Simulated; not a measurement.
# LiAl3 (Pm-3m): from the cell to its phonons

Wanted: vibrations and spectra of LiAl3 (Pm-3m); the cell is already relaxed. After the zone centre comes a 4×4×4 q mesh on a 12×12×12 k mesh.

Main program and level: unnamed code; DFT PBEsol, scalar-relativistic, plane waves, PAW; PAW set soft_1.

## (1) Starting point

It takes space group Pm-3m (No. 221, cubic). Conventional cell: a = 4.000 Å, b = 4.000 Å, c = 4.000 Å, α = 90.00°, β = 90.00°, γ = 90.00°. Nearest to Li lie 12 Al at 2.83 Å. Nearest to Al lie 8 Al at 2.83 Å and 4 Li at 2.83 Å. Farther neighbours are not listed.

## (2) Zone-centre response

The cell comes from relaxations at this level that are not shown. The zone centre comes first: it holds the modes that light can see, as far as symmetry allows. No field response is asked, since the mesh shows no gap.

Contents of input.yaml:

```yaml
crystal:
  lattice:
    - [4.0002490063, 0.0, 0.0]
    - [0.0, 4.0002490063, 0.0]
    - [0.0, 0.0, 4.0002490063]
  atoms:
    - { symbol: Li, position: [0.0, 0.0, 0.0] }
    - { symbol: Al, position: [0.5, 0.5, 0.0] }
    - { symbol: Al, position: [0.5, 0.0, 0.5] }
    - { symbol: Al, position: [0.0, 0.5, 0.5] }
kpoints:
  mp_grid: { grid: [12, 12, 12] }
hamiltonian:
  xc: pbesol
  pseudopotentials: { kind: paw, paw: { folder: soft_1 }, xc_functional: pbe }
scf:
  occupations: { method: methfessel_paxton, width: 0.2 }
output:
  eigenvalues: true
phonons:
  method: dfpt
```

Run with:

```
dft run input.yaml --threads 4 --pin off --max-ram 10240MiB --backend cpu --events-out ev --progress --plain --runs-dir out
```

Numbers of over 12 decimals in the logs are rounded to 6 here.

Log:

```text
zone centre: on kpoints.mp_grid the ground state, and the responses unless they are solved on pairs of k-points, stand on 343 of the mesh's 1728 k-points, reduced under 8 symmetry operations, with k and −k counted as one. Each operation leaves every solved displacement unchanged or reverses it
Engine: dft, aarch64-unknown-linux-gnu
Pseudopotentials: kind: paw
Pseudopotential: Li, paw, valence charge 3, recommended cutoff 420 eV (normal), soft_1/Li.paw
Pseudopotential: Al, paw, valence charge 3, recommended cutoff 420 eV (normal), soft_1/Al.paw
Functional definition: PBEsol
  exchange = pbesol_x
  correlation = pbesol_c
Crystal: 4 atoms, lattice volume = 64.012 Å³
Basis set: ecut = 420 eV, 1237 PW (Γ), exchange–correlation on 54×54×54 points (8 copies of the dense FFT grid, shifted against one another)
Bands: 10, of which v1, the nominal top of the filled ones, is band 6 counted from 1 (5 counted from 0)
Symmetry: 48 space group operations
k-points: 343 of 1728 (irreducible under 8 space group operations)
Non-local potential: Li, projectors of the file, l = 0: 3, l = 1: 2, l = 2: 1
Non-local potential: Al, projectors of the file, l = 0: 2, l = 1: 2, l = 2: 1
PAW form: soft (Blöchl's): semilocal exchange-correlation on the pseudo side does not see the compensation charge
PAW frozen core: Al, regenerated for the run's functional, and the local potential with it (the file was generated under x = pbe(κ = 0.804, μ = 0.219515), c = pbe(β = 0.066725))
PAW one-centre angular grid: Li, 110 points (default); XC on 64 Gauss nodes
PAW one-centre angular grid: Al, 110 points (default); XC on 64 Gauss nodes
Initial density: superposition of atomic densities (chi_scale 0.1, normalization cell, long waves kept (reshape's long-wave potential 0.00 eV rms))
Initial wavefunctions: pseudopotential atomic-orbital guess
Functional: x = pbesol(κ = 0.804, μ = 0.123457), c = pbesol(β = 0.046)
SCF iter   1: F=—  HF=-1777.188951 eV  |F-HF|=—  |Δ(HF+E_count)|=         —  Δρ=2.06e-2  dr2=3.50e-1  ethr=3.10e-3  ⟨swp⟩=5.4  Hψ=24634  notcnv=0
preconditioner: auto → none  [metal: Δε(μ)=0.006 eV  Ē_g=6.679 eV  σ=0.200 eV  W_gap=0.03  n_scr=6 (ndim 8)  ℏωp=14.7 eV  f_vac=0.000  D(μ)=1.63/eV (n_scr^D=6)  sad-step TF]
SCF iter   2: F=—  HF=-1777.078745 eV  |F-HF|=—  |Δ(HF+E_count)|=   1.10e-1  S|Δr|=    0.00e0  Δρ=1.35e-2  dr2=1.50e-1  ethr=2.92e-3  ⟨swp⟩=1.0  Hψ=6175  notcnv=0
SCF iter   3: F=—  HF=-1776.996207 eV  |F-HF|=—  |Δ(HF+E_count)|=   8.25e-2  S|Δr|=    0.00e0  Δρ=5.45e-4  dr2=2.37e-4  ethr=1.25e-3  ⟨swp⟩=2.3  Hψ=5213  notcnv=0  defer=3
SCF iter   4: F=—  HF=-1776.996315 eV  |F-HF|=—  |Δ(HF+E_count)|=   1.08e-4  S|Δr|=    0.00e0  Δρ=2.90e-4  dr2=1.62e-4  ethr=1.98e-6  ⟨swp⟩=2.0  Hψ=5519  notcnv=0  defer=3
SCF iter   5: F=—  HF=-1776.996256 eV  |F-HF|=—  |Δ(HF+E_count)|=   5.86e-5  S|Δr|=    0.00e0  Δρ=4.99e-5  dr2=1.02e-6  ethr=1.35e-6  ⟨swp⟩=2.2  Hψ=4998  notcnv=0  defer=3
SCF iter   6: F=—  HF=-1776.996258 eV  |F-HF|=—  |Δ(HF+E_count)|=   1.15e-6  S|Δr|=    0.00e0  Δρ=5.17e-6  dr2=3.82e-8  ethr=8.53e-9  ⟨swp⟩=2.5  Hψ=5489  notcnv=0  defer=10
SCF iter   7: F=—  HF=-1776.996258 eV  |F-HF|=—  |Δ(HF+E_count)|=   1.11e-8  S|Δr|=    0.00e0  Δρ=6.04e-7  dr2=3.99e-10  ethr=3.18e-10  ⟨swp⟩=2.5  Hψ=5460  notcnv=0  defer=10
SCF iter   8: F=-1776.996258 eV  HF=-1776.996258 eV  |F-HF|=1.14e-12  |Δ(HF+E_count)|=  1.55e-10  S|Δr|=    0.00e0  Δρ=5.37e-8  dr2=3.41e-12  ethr=1.00e-12  ⟨swp⟩=3.4  Hψ=14812  notcnv=0
SCF 1 converged in 8 iterations: F = -1776.996258 eV  dr2 = 3.41e-12
  greatest PAW one-centre occupation: 1.000 electrons in one spin orbital (limit 2), on the Li atom at site 0 (counted from 0), in its partial waves of l = 0
DFPT response loops at Γ: preconditioner auto → Kerker (q_TF=auto, 2.064 Å⁻¹) (partly filled bands, converged f_vac=0.000); β = 1.00, the filter's whole step (`scf.mixing.beta` (0.50) is not read by the response loops under this deck's `scf.mixing.preconditioner`; to damp them name `kerker` or `kerker_dos`, under which they read `scf.mixing.beta`, and type it under 1.00, their step now; both keys bind the ground state too); Broyden in place of MSR1
SCF converged after 8 iterations
Stability not checked: this state was not tested for a lower state beside it, because cold or Methfessel-Paxton smearing, or corrected tetrahedra, fill the levels in a way that the test cannot read (fill_not_monotonic; see scf.lower_state_search)
Free energy (F): -1776.996258 eV
Harris-Foulkes:  -1776.996258 eV  (|F-HF|=1.14e-12)
Internal energy: -1776.994847 eV  (E = F + TS)
E sigma→0 (E₀):  -1776.995905 eV
Entropy (-TS):   -0.001411 eV (-0.353 meV/atom)
Fermi energy:    6.537875 eV
--- Per-component energies (eV) ---
  E_band       = -53.090969
  E_kinetic    = 83.194820
  E_local      = -100.375796  (includes V_loc(G=0)·N_el)
  E_nonlocal   = 11.435364
  E_hartree    = 39.256497
  E_xc         = -120.460447
  E_vxc        = -98.751268  (∫ρ·V_xc dr)
  E_paw        = -1393.029709  (= ΣΔE_a)
  E_vpaw       = -27.107337  (= ΣTr[D̂ρ^β])
  E_aug_tail   = 0.000261  (compensation charges beyond the density's cutoff)
  E_ewald      = -297.073255
  E_core_change = 0.057417  (= ΣΔE_core)
  E_smearing   = -0.001411  (= −TS)
  E_closure    = 0.000000  (closes the sum)
  Σ components = -1776.996258   (vs F -1776.996258, Δ=0.00e0)
--- Band table (eV; the first three rows and the last of 343) ---
  k-point 0: bands = ["-38.9399", "-3.4573", "4.5639", "4.5639", "4.5639", "5.8385", "5.8385", "7.8053", "12.8795", "12.8795"]
  k-point 1: bands = ["-38.9398", "-3.3990", "3.7928", "4.6220", "4.6220", "5.9013", "6.5009", "8.0507", "11.7807", "11.7807"]
  k-point 2: bands = ["-38.9398", "-3.2253", "2.6682", "4.7960", "4.7960", "6.0892", "7.0781", "9.0038", "10.5641", "10.5641"]
  k-point 342: bands = ["-38.9389", "2.0357", "2.7055", "2.7055", "2.7055", "3.1636", "3.1636", "3.1636", "7.5290", "18.4302"]
--- Phonons (Γ-DFPT): 3 representative perturbations + reference, on 343 of 1728 k-points (Σ response iterations 9) ---
  k mesh reduced under 8 symmetry operations, with k and −k counted as one. Each operation leaves every solved displacement unchanged or reverses it
  ASR residual: 1.252e-5 → 0.000e0 eV/Å²; symmetrization residual: 7.036e-7 eV/Å²
  ASR residual per site (eV/Å²): 1.16e-5 1.25e-5 1.25e-5 1.25e-5
  Γ frequencies (cm⁻¹): 0.00 0.00 0.00 216.75 216.75 216.75 265.20 265.20 265.20 367.73 367.73 367.73
  non-analytic LO–TO correction: not included (Born effective charges unavailable; polar crystals: no LO–TO splitting at Γ)
```

Wall time 19 s (4 threads of Arm Neoverse V1, shared host); peak memory 0.97 GiB.

Numbers from this step:

| Property | Result |
| --- | --- |
| volume per atom | 16.00 Å³ |
| gap on the k-mesh | 0 eV |
| sum-rule residual before enforcement | 1.25e-5 eV/Å² |
| point group | m-3m |
| highest optical mode at the zone centre (no LO-TO term) | 367.7 cm⁻¹ |
| lowest optical zone-centre mode | 216.8 cm⁻¹ |

Patterns of degenerate modes are one choice out of their space. The modes at Γ (shares of kinetic energy by element, %):

| mode | frequency (cm⁻¹) | symmetry | Li % | Al % |
| --- | --- | --- | --- | --- |
| 1 | 0.0 | acoustic | 8 | 92 |
| 2 | 0.0 | acoustic | 8 | 92 |
| 3 | 0.0 | acoustic | 8 | 92 |
| 4 | 216.8 | T2u | 0 | 100 |
| 5 | 216.8 | T2u | 0 | 100 |
| 6 | 216.8 | T2u | 0 | 100 |
| 7 | 265.2 | T1u | 11 | 89 |
| 8 | 265.2 | T1u | 11 | 89 |
| 9 | 265.2 | T1u | 11 | 89 |
| 10 | 367.7 | T1u | 81 | 19 |
| 11 | 367.7 | T1u | 81 | 19 |
| 12 | 367.7 | T1u | 81 | 19 |

Displacements in mode 6 (216.8 cm⁻¹), the largest set to 1:
```
Li1  0.00  0.00  0.00
Al2 -0.11 -0.27  0.00
Al3  0.11  0.00  1.00
Al4  0.00  0.27 -1.00
```

Displacements in mode 11 (367.7 cm⁻¹), the largest set to 1:
```
Li1  0.00  1.00  0.86
Al2  0.00 -0.17  0.06
Al3  0.00  0.07 -0.14
Al4  0.00 -0.17 -0.14
```

Before it was imposed, the acoustic sum rule was missed by 1.3e-5 eV/Å². Small misses are needed for a sound result but don't prove that mesh and cutoff are converged. The lowest optical mode is real, 217 cm⁻¹.

## (3) Phonons on a q mesh

Stability and thermal properties need the whole zone. Linear response on a 4×4×4 q mesh gives force constants as far as a supercell of that size would.

Edit input.yaml of step 2 so:

```diff
@@ -21 +21,8 @@
   method: dfpt
+  qmesh: [4, 4, 4]
+  temperatures: { t_max: 1000, t_step: 50 }
+  qpath:
+    path:
+      - [[0.0, 0.0, 0.0], [0.0, 0.5, 0.0], [0.5, 0.5, 0.0], [0.0, 0.0, 0.0], [0.5, 0.5, 0.5], [0.0, 0.5, 0.0]]
+      - [[0.5, 0.5, 0.5], [0.5, 0.5, 0.0]]
+    npoints: 10
```

Log:

```text
[...]
Crystal: 4 atoms, lattice volume = 64.012 Å³
Basis set: ecut = 420 eV, 1237 PW (Γ), exchange–correlation on 54×54×54 points (8 copies of the dense FFT grid, shifted against one another)
Bands: 10, of which v1, the nominal top of the filled ones, is band 6 counted from 1 (5 counted from 0)
Symmetry: 48 space group operations
k-points: 84 of 1728
[...]
SCF iter   1: F=—  HF=-1777.188957 eV  |F-HF|=—  |Δ(HF+E_count)|=         —  Δρ=2.06e-2  dr2=3.50e-1  ethr=3.10e-3  ⟨swp⟩=5.5  Hψ=6066  notcnv=0
[...]
SCF iter   8: F=-1776.996258 eV  HF=-1776.996258 eV  |F-HF|=1.14e-12  |Δ(HF+E_count)|=  1.33e-10  S|Δr|=    0.00e0  Δρ=4.93e-8  dr2=2.66e-12  ethr=1.00e-12  ⟨swp⟩=5.5  Hψ=3516  notcnv=0
SCF 1 converged in 8 iterations: F = -1776.996258 eV  dr2 = 2.66e-12
[...]
iter 1 solved again at ethr=4.09e-8 eV; its pass at ethr=3.10e-3 eV (dr2=4.91e-6 eV) is discarded
SCF iter   1: F=—  HF=-1776.996258 eV  |F-HF|=—  |Δ(HF+E_count)|=         —  Δρ=1.06e-7  dr2=1.27e-11  ethr=4.09e-8  ⟨swp⟩=2.8  Hψ=8610  notcnv=0
eigensolver tolerance schedule: the retry pair's looser diagonalisation over-reported the residual by 386589.05 of it (diagonalisation noise at an unbounded share of the residual, at the tolerance the schedule requests for it); recorded, not acted on — ethr = c·dr2/N_el stays at c = 1.0e-1
[...]
SCF iter   2: F=—  HF=-1776.996258 eV  |F-HF|=—  |Δ(HF+E_count)|=   7.20e-8  S|Δr|=    0.00e0  Δρ=5.65e-8  dr2=4.24e-12  ethr=1.00e-12  ⟨swp⟩=2.2  Hψ=3960  notcnv=0
SCF iter   3: F=-1776.996258 eV  HF=-1776.996258 eV  |F-HF|=2.27e-13  |Δ(HF+E_count)|=  1.59e-12  S|Δr|=    0.00e0  Δρ=2.90e-8  dr2=7.65e-13  ethr=1.00e-12  ⟨swp⟩=1.0  Hψ=2016  notcnv=0
SCF 2 converged in 3 iterations: F = -1776.996258 eV  dr2 = 7.65e-13
phonons: the bands overlap, so this run is a metal and interpolates without the dipole-dipole term. If the crystal is really an insulator or semiconductor, its LO-TO splitting is missing
NSCF: frozen V_eff on 84 k-points
[...]
DFPT response loops at q = (0, 0, 0) (fractional): preconditioner auto → Kerker (q_TF=auto, 2.064 Å⁻¹) (partly filled bands, converged f_vac=0.000); β = 1.00, the filter's whole step (`scf.mixing.beta` (0.50) is not read by the response loops under this deck's `scf.mixing.preconditioner`; to damp them name `kerker` or `kerker_dos`, under which they read `scf.mixing.beta`, and type it under 1.00, their step now; both keys bind the ground state too); Broyden in place of MSR1
[...]
SCF converged after 8 iterations
[...]
Free energy (F): -1776.996258 eV
[...]
Internal energy: -1776.994847 eV  (E = F + TS)
E sigma→0 (E₀):  -1776.995905 eV
Entropy (-TS):   -0.001411 eV (-0.353 meV/atom)
Fermi energy:    6.537875 eV
[...]
--- Band table (eV; the first three rows and the last of 84) ---
[...]
--- Phonons (Γ-DFPT): 3 representative perturbations + reference (Σ response iterations 9) ---
  ASR residual: 1.274e-5 → 0.000e0 eV/Å²; symmetrization residual: 4.377e-7 eV/Å²
  ASR residual per site (eV/Å²): 1.27e-5 1.10e-5 1.10e-5 1.10e-5
[...]
--- Phonons (arbitrary-q DFPT): 10 irreducible q on the 4×4×4 mesh ---
  q = [0.0000, 0.0000, 0.0000] (star 1, of the zone-centre solve; hermiticity 1.77e-7, symmetrization 5.72e-14): -0.00 -0.00 -0.00 216.75 216.75 216.75 265.20 265.20 265.20 367.73 367.73 367.73
  q = [0.0000, 0.0000, 0.2500] (star 6, 7 solved perturbations in 3612 linear systems a pass and spin channel, the states on 588 of 1728 k-point pairs; hermiticity 2.13e-7, symmetrization 3.50e-14): 84.91 84.91 137.66 209.35 209.35 210.76 255.64 265.99 265.99 353.34 361.25 361.25
[...]
q = [0.0000, 0.2500, -0.5000] (star 12, 12 solved perturbations on 588 of 1728 k-point pairs; hermiticity 2.14e-7, symmetrization 2.06e-14): 152.78 158.51 169.51 197.00 201.15 211.33 247.21 255.54 281.69 341.47 343.66 352.09
[...]
sum rule: each row above includes the acoustic sum rule's correction from the zone centre's row sums; it moved no ω² by more than (0.71 cm⁻¹)²
  mesh force constants: q→R imaginary residual 1.15e-18; ASR residual 1.274e-5 → 0.000e0 eV/Å²; symmetrization residual 7.105e-15 eV/Å²
  interpolated dispersion: 62 rows × 12 modes
  density of states and harmonic sums: on the 16×16×16 q-mesh, interpolated from the force constants of a 4×4×4 supercell (no non-analytic term)
  largest difference from the sums on the solved wave vectors: F 1.19e-2 eV, S 1.58e-5 and C_V 3.98e-6 eV/K
  zero-point energy: 0.178299 eV/cell   skipped modes (ω ≤ 0): 3   left out of the sums: 6.10e-5 of the cell's modes: C_V's classical limit lies that fraction below 3 k_B per atom; for a crystal, a wire or a layer, F and S can be off by more, and a phonons.interpolated_qmesh denser along its periods is the remedy for the sampling
```

It took 8.1 min on 4 threads; peak memory 2.4 GiB; 32 min of CPU time.

Numbers from this step:

```yaml
sum_rule_residual_before_enforcement: 1.27e-5 eV/Å²
lowest_frequency_on_the_path: 0 cm⁻¹
highest_frequency_on_the_path_or_at_a_solved_wavevector: 377.5 cm⁻¹
mean_frequency: 239.7 cm⁻¹
debye_temperature_second_moment: 469 K
logarithmic_mean_frequency: 225.5 cm⁻¹
lowest_mode_on_the_q_mesh_acoustic_modes_at_gamma_apart: 84.91 cm⁻¹
zero_point_energy_per_atom: 44.57 meV
heat_capacity_at_300_k: 22.18 J/(mol atoms K)
vibrational_entropy_at_300_k: 24.44 J/(mol atoms K)
```

Frequencies (cm⁻¹) solved at each irreducible wavevector; negative means imaginary. Frequencies by wavevector, by row:

| q in reciprocal lattice units | star | mode 1 | mode 2 | mode 3 | mode 4 | mode 10 | mode 11 | mode 12 |
| --- | --- | --- | --- | --- | --- | --- | --- | --- |
| 0 0 0 | 1 | 0 | 0 | 0 | 216.8 | 367.7 | 367.7 | 367.7 |
| 0 0 0.25 | 6 | 84.9 | 84.9 | 137.7 | 209.3 | 353.3 | 361.2 | 361.2 |
| 0 0 -0.5 | 3 | 144.2 | 144.2 | 178.3 | 178.3 | 333.8 | 352.3 | 352.3 |
| 0 0.25 0.25 | 12 | 104.3 | 124.9 | 184.2 | 191.4 | 343 | 353.2 | 359.4 |
| 0 0.25 -0.5 | 12 | 152.8 | 158.5 | 169.5 | 197 | 341.5 | 343.7 | 352.1 |
| 0 -0.5 -0.5 | 3 | 146.1 | 169.1 | 177.8 | 177.8 | 328.9 | 349 | 349 |
| 0.25 0.25 0.25 | 8 | 124 | 124 | 180.4 | 215 | 327.8 | 363.1 | 363.1 |
| 0.25 0.25 -0.5 | 12 | 153.9 | 161.7 | 166.4 | 174.5 | 344 | 358.7 | 366.6 |
| 0.25 -0.5 -0.5 | 6 | 149.1 | 163.2 | 167.4 | 167.4 | 357.9 | 364.5 | 364.5 |
| -0.5 -0.5 -0.5 | 1 | 151.6 | 151.6 | 151.6 | 164.8 | 377.5 | 377.5 | 377.5 |

Interpolated from a 4×4×4 q mesh. The phonon branches at the labelled points (cm⁻¹):

| point | branch 1 | branch 2 | branch 3 | branch 4 | branch 9 | branch 10 | branch 11 | branch 12 |
| --- | --- | --- | --- | --- | --- | --- | --- | --- |
| Γ | 0 | 0 | 0 | 217 | 265 | 368 | 368 | 368 |
| halfway | 85 | 85 | 138 | 209 | 266 | 353 | 361 | 361 |
| X | 144 | 144 | 178 | 178 | 274 | 334 | 352 | 352 |
| halfway | 153 | 158 | 170 | 197 | 282 | 342 | 344 | 352 |
| M | 146 | 169 | 178 | 178 | 295 | 329 | 349 | 349 |
| halfway | 104 | 125 | 184 | 191 | 283 | 343 | 353 | 359 |
| Γ | 0 | 0 | 0 | 217 | 265 | 368 | 368 | 368 |
| halfway | 124 | 124 | 180 | 215 | 305 | 328 | 363 | 363 |
| R | 152 | 152 | 152 | 165 | 345 | 378 | 378 | 378 |
| halfway | 154 | 162 | 166 | 174 | 305 | 344 | 359 | 367 |
| X | 144 | 144 | 178 | 178 | 274 | 334 | 352 | 352 |
| jump to R | 152 | 152 | 152 | 165 | 345 | 378 | 378 | 378 |
| halfway | 149 | 163 | 167 | 167 | 316 | 358 | 364 | 364 |
| M | 146 | 169 | 178 | 178 | 295 | 329 | 349 | 349 |

(Continued in part 2 of 2.)

[Logs are printed without paths, hosts, clocks, repeated set-up lines and the standing remarks that a program may print on its own settings, such as how far it seeks lower states.]

[Hosts, paths, dates, database ids (printed as entryN), source tags and the programs' standing remarks are cut or masked in the printed files.]
